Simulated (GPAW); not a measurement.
**SiC (F-43m): refractive index against wavelength**

The refractive index of SiC (F-43m) below the direct gap (4.54 eV on the mesh) is read from one computed spectrum, n = √(Re ε).

Symmetry: F-43m, No. 216, cubic system. The conventional cell has a = 4.358 Å, b = 4.358 Å, c = 4.358 Å, α = 90.00°, β = 90.00°, γ = 90.00°. Around Si on site a lie 4 C at 1.89 Å. Around C on site c lie 4 Si at 1.89 Å.

Method: GPAW 26.7.0, PBE, RPA, k-mesh 14×14×14, local fields up to 50 eV, Lorentzian half width 0.15 eV.

Launch of the response step: `OMP_NUM_THREADS=1 python df.py`. The run took 12 s, its band step included, on 1 thread of AMD EPYC 9R14 (Zen 4) (shared host).

```
wavelength (nm)  photon energy E (eV)       n
           1064                 1.165  2.6207
            850                 1.459  2.6376
            700                 1.771  2.6605
            633                 1.959  2.6770
            532                 2.331  2.7165
            450                 2.755  2.7748
            405                 3.061       ?
```

In the single-oscillator model n² − 1 = E₀E_d/(E₀² − E²), so 1/(n² − 1) = E₀/E_d − E²/(E₀E_d) is linear in E².

Working, on the rows shown:

| x = E² (eV²) | y = 1/(n² − 1) |
| --- | --- |
| 1.35784 | 0.170414 |
| 2.12762 | 0.167872 |
| 3.13716 | 0.164521 |
| 3.83641 | 0.162171 |
| 5.43137 | 0.156755 |
| 7.59115 | 0.149265 |

Means: x̄ = 3.9136, ȳ = 0.16183. Σ(x − x̄)(y − ȳ) = -0.08876, Σ(x − x̄)² = 26.16. Slope = -0.08876 / 26.16 = -0.003393; intercept = ȳ − slope · x̄ = 0.17511. Turned back into n, the line misses the rows shown by at most 0.00073.

Problem. What does the fit predict for the withheld row, and how well does it do?

Solution. At x = 9.3718 the line gives y = 0.14331, that is 2.8245. The run gave 2.8279, so the extrapolation is off by 0.0034, 1.6 % of the range in the table.

Refitted with all rows, the slope is -0.003429 and the intercept 0.17522. These give E₀ = √(intercept/−slope) = 7.15 eV and E_d = E₀/intercept = 40.8 eV; E₀ is 1.6 times the direct gap. The electronic limit at long wavelengths, without lattice vibrations, is n = √(1 + 1/intercept) = 2.590. Excitons are left out; PBE gaps are as a rule too small. The values come from a sum over the points of one k-mesh and carry its error, which grows as the direct gap shrinks. The local-field cutoff holds few shells of reciprocal vectors for this small cell, so ε∞ can read a few per cent high.

[Logs are printed without paths, hosts, clocks, repeated set-up lines and the standing remarks that a program may print on its own settings, such as how far it seeks lower states.]
